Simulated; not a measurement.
# Work function of Ta(111): what the settings cost and change

Aim: the numerical settings behind the work function of Ta(111), with the cost of each.

Program: an electronic-structure code. Level of theory: plane-wave DFT, PBE, built-in PAW. Results are calculated unless marked as measured.

The experiments to compare with:

For Ta (clean (111) face, a compiled value), “Anisotropic work function of elemental crystals” (2019, arxiv:1902.07811) quotes earlier work: work function (clean (111) face, a compiled value) 3.5 eV.

Most raw output is cut from this account.

### 1. Set-up

The cell holds 11 atoms: 11 Ta. Cell: a = 4.681 Å, b = 4.681 Å, c = 27.555 Å, α = 90.0°, β = 90.0°, γ = 60.0°. Vacuum lies along c.

### 2. Slab, setting cutoff 200 eV

A work function rests on the faint tail of the density, so the SCF threshold is tight. The cutoff is raised first; then mesh and smearing are varied at the default cutoff.

input.yaml

```yaml
crystal:
  lattice:
    - [4.6810468915, 0.0, 0.0]
    - [2.3405234457, 4.0539055243, 0.0]
    - [0.0, 0.0, 27.5551469551]
  atoms:
    - { symbol: Ta, position: [0.6666666667, 0.6666666667, 0.3266177464] }
    - { symbol: Ta, position: [0.0, 0.0, 0.3612941971] }
    - { symbol: Ta, position: [0.3333333333, 0.3333333333, 0.3959706478] }
    - { symbol: Ta, position: [0.6666666667, 0.6666666667, 0.4306470986] }
    - { symbol: Ta, position: [0.0, 0.0, 0.4653235493] }
    - { symbol: Ta, position: [0.3333333333, 0.3333333333, 0.5] }
    - { symbol: Ta, position: [0.6666666667, 0.6666666667, 0.5346764507] }
    - { symbol: Ta, position: [0.0, 0.0, 0.5693529014] }
    - { symbol: Ta, position: [0.3333333333, 0.3333333333, 0.6040293522] }
    - { symbol: Ta, position: [0.6666666667, 0.6666666667, 0.6387058029] }
    - { symbol: Ta, position: [0.0, 0.0, 0.6733822536] }
kpoints:
  mp_grid: { grid: [10, 10, 1] }
hamiltonian:
  xc: pbe
scf:
  occupations: { method: fermi_dirac, width: 0.1 }
  convergence: { dr2_threshold: 1.0e-09 }
efield:
  axis: 3
  dipole_correction: true
  ramp_position: 0.97
  ramp_width: 0.06
basis:
  ecutwfc: "200 eV"
output:
  write_potential: true
  write_density: true
  volumetric_format: npy
  elf: true
```

Launch:

```sh
$ dft run input.yaml --threads 2 --pin off --max-ram 3072MiB --backend cpu --events-out ev --progress --plain --runs-dir out
```

Elapsed: 64 s, on 2 threads of Arm Neoverse N1, shared host; peak memory 0.55 GiB; 68 s of CPU time.

Numbers from this step:

```yaml
energy_at_zero_smearing: -109233.5449 eV
work_function_upper_face: 3.561 eV
```

Running mean over 0.9555 Å of the planar mean; the ramp of the sawtooth is left out. Electron's electrostatic potential energy less the Fermi level against z:

```csv
z (Å),electron's electrostatic potential energy less the Fermi level (eV)
3.23,3.55
3.87,3.55
4.31,3.55
4.95,3.54
5.60,3.52
6.03,3.49
6.67,3.36
7.32,2.85
7.75,1.76
8.40,-2.62
8.83,-6.56
9.47,-9.71
10.12,-10.1
10.55,-10.1
11.19,-10.1
11.84,-10.1
12.27,-10.0
12.92,-10.1
13.56,-10.1
13.99,-10.1
14.64,-10.1
15.28,-10.0
15.71,-10.1
16.36,-10.1
17.01,-10.1
17.44,-10.1
18.08,-9.71
18.73,-6.56
19.16,-2.62
19.81,1.76
20.24,2.85
20.88,3.36
21.53,3.49
21.96,3.52
22.60,3.54
23.25,3.55
23.68,3.55
24.33,3.55
```

Valence density in the ca plane at fractional y = 0.000, with atoms of Ta within 0.2 Å of it. It is the smooth field of the valence electrons, not physical close to the nuclei.

Values in e/Å³, 7 rows by 16 columns, each cell a mean:
```
0.0 0.7 3.4 1.0 1.1 3.4 0.7 1.4 3.2 0.5 1.8 2.9 0.2 0.0 0.0 0.0
0.0 0.2 0.6 0.3 0.3 0.6 0.3 0.3 0.6 0.3 0.4 0.5 0.1 0.0 0.0 0.0
0.0 0.2 0.2 0.2 0.3 0.2 0.3 0.3 0.2 0.3 0.2 0.1 0.0 0.0 0.0 0.0
0.0 0.2 0.2 0.3 0.3 0.2 0.3 0.3 0.2 0.3 0.2 0.1 0.0 0.0 0.0 0.0
0.0 0.2 0.2 0.2 0.2 0.3 0.2 0.2 0.2 0.2 0.2 0.1 0.0 0.0 0.0 0.0
0.0 0.3 1.2 0.4 0.4 1.2 0.3 0.5 1.1 0.3 0.6 1.0 0.1 0.0 0.0 0.0
0.0 0.9 3.9 1.2 1.4 3.8 0.9 1.8 3.6 0.6 2.2 3.4 0.3 0.0 0.0 0.0
```
Columns run along c (16.0 Å, from fractional 0.27 to 0.85 of the cell), rows up along a (4.7 Å). Atoms in or near the plane, at fractional coordinates: Ta at (0.36, 0.00), Ta at (0.47, 0.00), Ta at (0.57, 0.00), Ta at (0.67, 0.00).

Electrostatic potential energy in the ca plane at fractional y = 0.000, with atoms of Ta within 0.2 Å of it. With pseudopotentials it is smooth inside the atoms' cores, unlike the true potential.

Values in eV, 7 rows by 16 columns, each cell a mean:
```
  8  -7 -47 -10 -12 -47  -6 -18 -44  -2 -24 -41  -1   7   8   9
  8   4  -5   4   3  -5   5   2  -5   5   0  -4   5   8   8   9
  7   5   6   5   5   6   5   5   6   5   5   7   8   9   9   9
  6   4   6   3   3   6   3   4   6   3   4   8   9   9   9   9
  7   6   5   5   5   5   5   5   5   5   5   6   8   8   9   9
  8   2 -15   1   0 -15   2  -2 -14   4  -5 -13   4   8   8   9
  8 -10 -57 -14 -16 -56  -9 -23 -53  -5 -31 -50  -2   7   8   9
```
Columns run along c (16.0 Å, from fractional 0.27 to 0.85 of the cell; values clipped at the 3rd and 97th percentile), rows up along a (4.7 Å). Atoms in or near the plane, at fractional coordinates: Ta at (0.36, 0.00), Ta at (0.47, 0.00), Ta at (0.57, 0.00), Ta at (0.67, 0.00).

ELF in the ca plane at fractional y = 0.000, with atoms of Ta within 0.2 Å of it. It is the smooth field of the valence electrons, not physical close to the nuclei.

Ten even steps from '0' (0.00) to '9' (0.71), each cell a mean:
```
33325966944459669443695794446857951100000000
34433699635526995354369852553799621000000000
35554333346642333566433324675333221100000000
23456655566666556666665556666654422100000000
12344566555556665555556655555555443100000000
11223456544445555444455544554444542100000000
11233566544555655554455544554445542100000000
22355666655666666666666655666655432100000000
34555444456654334666543345676443321100000000
35543365336533553365336533663466311000000000
34424899835448998343499983544899831000000000
33326933954469339533792494447825952100000000
```
Columns run along c (16.0 Å, from fractional 0.27 to 0.85 of the cell), rows up along a (4.7 Å). Atoms in or near the plane, at fractional coordinates: Ta at (0.36, 0.00), Ta at (0.47, 0.00), Ta at (0.57, 0.00), Ta at (0.67, 0.00).

The work function is 3.561 eV.

### 3. Run

Changes to input.yaml since step 2:

```diff
@@ -30,3 +30,3 @@
 basis:
-  ecutwfc: "200 eV"
+  ecutwfc: "300 eV"
 output:
@@ -35,2 +35 @@
   volumetric_format: npy
-  elf: true
```

Wall time 95 s (2 threads); peak memory 0.79 GiB.

The work function is 3.500 eV, -0.061 eV from the run “cutoff 200 eV”, at 1.8 times its CPU time.

### 4. Run

Changes to input.yaml since step 3:

```diff
@@ -30,3 +30,3 @@
 basis:
-  ecutwfc: "300 eV"
+  ecutwfc: "420 eV"
 output:
```

Elapsed: 2.3 min, on 2 threads; peak memory 1.1 GiB.

The work function is 3.500 eV, -0.061 eV from the run “cutoff 200 eV”, at 3.0 times its CPU time.

### 5. Slab

Changes to input.yaml since step 4:

```diff
@@ -30,3 +30,3 @@
 basis:
-  ecutwfc: "420 eV"
+  ecutwfc: "600 eV"
 output:
```

Wall time 4.4 min (2 threads); peak memory 1.8 GiB; 5.8 min of CPU time.

The work function is 3.499 eV, -0.001 eV from the run “cutoff 420 eV”, at 1.7 times its CPU time.

### 6. Slab

Changes to input.yaml since step 5:

```diff
@@ -18,3 +18,3 @@
 kpoints:
-  mp_grid: { grid: [10, 10, 1] }
+  mp_grid: { grid: [2, 2, 1] }
 hamiltonian:
@@ -29,4 +29,2 @@
   ramp_width: 0.06
-basis:
-  ecutwfc: "600 eV"
 output:
```

Elapsed: 19 s, on 2 threads; peak memory 0.71 GiB.

The work function is 3.600 eV, +0.100 eV from the run “cutoff 420 eV”, at 0.087 times its CPU time.

### 7. Slab

Changes to input.yaml since step 6:

```diff
@@ -18,3 +18,3 @@
 kpoints:
-  mp_grid: { grid: [2, 2, 1] }
+  mp_grid: { grid: [3, 3, 1] }
 hamiltonian:
```

It took 40 s on 2 threads; peak memory 0.76 GiB.

The work function is 3.549 eV, +0.049 eV from the run “cutoff 420 eV”, at 0.20 times its CPU time.

### 8. Run

Changes to input.yaml since step 7:

```diff
@@ -18,3 +18,3 @@
 kpoints:
-  mp_grid: { grid: [3, 3, 1] }
+  mp_grid: { grid: [7, 7, 1] }
 hamiltonian:
```

The job ended after 1.7 min (2 threads; peak memory 0.95 GiB; 2 min of CPU time).

The work function is 3.497 eV, -0.003 eV from the run “cutoff 420 eV”, at 0.59 times its CPU time.

### 9. Slab

Changes to input.yaml since step 8:

```diff
@@ -18,3 +18,3 @@
 kpoints:
-  mp_grid: { grid: [7, 7, 1] }
+  mp_grid: { grid: [15, 15, 1] }
 hamiltonian:
```

It took 5.1 min on 2 threads; peak memory 1.6 GiB.

The work function is 3.500 eV, -0.000 eV from the run “cutoff 420 eV”, at 2.1 times its CPU time.

### 10. Run

Changes to input.yaml since step 9:

```diff
@@ -18,3 +18,3 @@
 kpoints:
-  mp_grid: { grid: [15, 15, 1] }
+  mp_grid: { grid: [10, 10, 1] }
 hamiltonian:
@@ -22,3 +22,3 @@
 scf:
-  occupations: { method: fermi_dirac, width: 0.1 }
+  occupations: { method: gaussian, width: 0.05 }
   convergence: { dr2_threshold: 1.0e-09 }
```

Run time: 2.4 min. Hardware: 2 threads; peak memory 1.2 GiB; 3.4 min of CPU time.

The work function is 3.432 eV, -0.068 eV from the run “cutoff 420 eV”, at 0.99 times its CPU time.

### 11. Run

Changes to input.yaml since step 10:

```diff
@@ -22,3 +22,3 @@
 scf:
-  occupations: { method: gaussian, width: 0.05 }
+  occupations: { method: methfessel_paxton, width: 0.2 }
   convergence: { dr2_threshold: 1.0e-09 }
```

It took 2.5 min on 2 threads; peak memory 1.2 GiB; 3.3 min of CPU time.

The work function is 3.435 eV, -0.065 eV from the run “cutoff 420 eV”, at 0.95 times its CPU time.

### 12. Run

Changes to input.yaml since step 11:

```diff
@@ -22,3 +22,3 @@
 scf:
-  occupations: { method: methfessel_paxton, width: 0.2 }
+  occupations: { method: fermi_dirac, width: 0.3 }
   convergence: { dr2_threshold: 1.0e-09 }
```

The job ended after 2.7 min (2 threads; peak memory 1.3 GiB).

The work function is 3.718 eV, +0.218 eV from the run “cutoff 420 eV”, at 1.1 times its CPU time.

### 13. Run

Changes to input.yaml since step 12:

```diff
@@ -22,3 +22,3 @@
 scf:
-  occupations: { method: fermi_dirac, width: 0.3 }
+  occupations: { method: cold, width: 0.1 }
   convergence: { dr2_threshold: 1.0e-09 }
```

Run time: 2.3 min. Hardware: 2 threads; peak memory 1.2 GiB.

The work function is 3.430 eV, -0.070 eV from the run “cutoff 420 eV”, at 1.00 times its CPU time.

### 14. The series together

Times are for 2 threads of Arm Neoverse N1, shared host. The series side by side:

```csv
no.,setting,"work function, upper face (eV)",time,memory (GiB)
1,cutoff 200 eV,3.561,64 s,0.55
2,cutoff 300 eV,3.500,95 s,0.79
3,cutoff 420 eV,3.500,2.3 min,1.1
4,cutoff 600 eV,3.499,4.4 min,1.8
5,mesh 2x2,3.600,19 s,0.71
6,mesh 3x3,3.549,40 s,0.76
7,mesh 7x7,3.497,1.7 min,0.95
8,mesh 15x15,3.500,5.1 min,1.6
9,Gaussian smearing 0.05 eV,3.432,2.4 min,1.2
10,methfessel_paxton smearing 0.2 eV,3.435,2.5 min,1.2
11,fermi_dirac smearing 0.3 eV,3.718,2.7 min,1.3
12,cold smearing 0.1 eV,3.430,2.3 min,1.2
```

### 15. Varying the input

An input spoilt on purpose, to show how the run answers: it repeats the earlier run “cutoff 200 eV” with efield.ramp_position from 0.97 to 0.475, and scf.max_iter set to 80; its output block differs too.

Changes to input.yaml since step 13:

```diff
@@ -22,4 +22,5 @@
 scf:
-  occupations: { method: cold, width: 0.1 }
+  occupations: { method: fermi_dirac, width: 0.1 }
   convergence: { dr2_threshold: 1.0e-09 }
+  max_iter: 80
 efield:
@@ -27,4 +28,6 @@
   dipole_correction: true
-  ramp_position: 0.97
+  ramp_position: 0.475
   ramp_width: 0.06
+basis:
+  ecutwfc: "200 eV"
 output:
```

The job ended after 0.68 s (2 threads; peak memory 0.29 GiB).

The program refused the input before any cycle.

The program's message: “Error: efield: ion 4 (Ta) at fractional coordinate 0.4653 along the field axis lies inside the sawtooth ramp with 2 of the planes that the density is read on at each end, [0.4594, 0.5506] — the ramp m …”

The fault put into the input: the ramp among the atoms.

### 16. What came out

```yaml
work_function_cutoff_420_ev: 3.500 eV
work_function_cutoff_600_ev: 3.499 eV
work_function_fermi_dirac_smearing_0p3_ev: 3.718 eV
work_function_cold_smearing_0p1_ev: 3.430 eV
```

What this shows: The run at the highest cutoff gives 3.50 eV, and the settings tried spread the value from 3.43 to 3.72 eV. Against 600 eV, a cutoff of 200 eV is off by +0.062 eV. Against 600 eV, a cutoff of 420 eV is off by +0.001 eV. Against the finest mesh, 15 points along a, the coarser ones are off by +0.10 (2), +0.05 (3) and -0.00 (7) eV. The smearing schemes and widths spread it over 0.29 eV. The ladder's slabs use the tabulated experimental lattice constant (two decimals; a low-temperature value for the alkali metals). This open face is not relaxed here, and relaxation moves such faces by up to a few tenths of an eV. In 1 run of the series (cutoff 200 eV) the program warns that electrons reach the sawtooth's ramp, which makes dipole and work function less sure.

Calculation against experiment:

| quantity | measured | cutoff 600 eV |
| --- | --- | --- |
| work function (clean (111) face, a compiled value) (eV) | 3.5 | 3.50 (-0.00 eV) |

Measured values from arxiv:1902.07811 (2019).

How well it matches: The work function matches within 0.05 %: good agreement. The grades are ours: good and fair within 3 and 7 % for the work function. No cell relaxation is part of this session.

[Logs are printed without paths, hosts, clocks, repeated set-up lines and the standing remarks that a program may print on its own settings, such as how far it seeks lower states.]

[Hosts, paths, dates, database ids (printed as entryN), source tags and the programs' standing remarks are cut or masked in the printed files.]

[Maps of the electrostatic potential energy from the program leave out the sawtooth potential of an applied field or a dipole correction, so their vacuum need not be flat; planar profiles and work functions include it.]
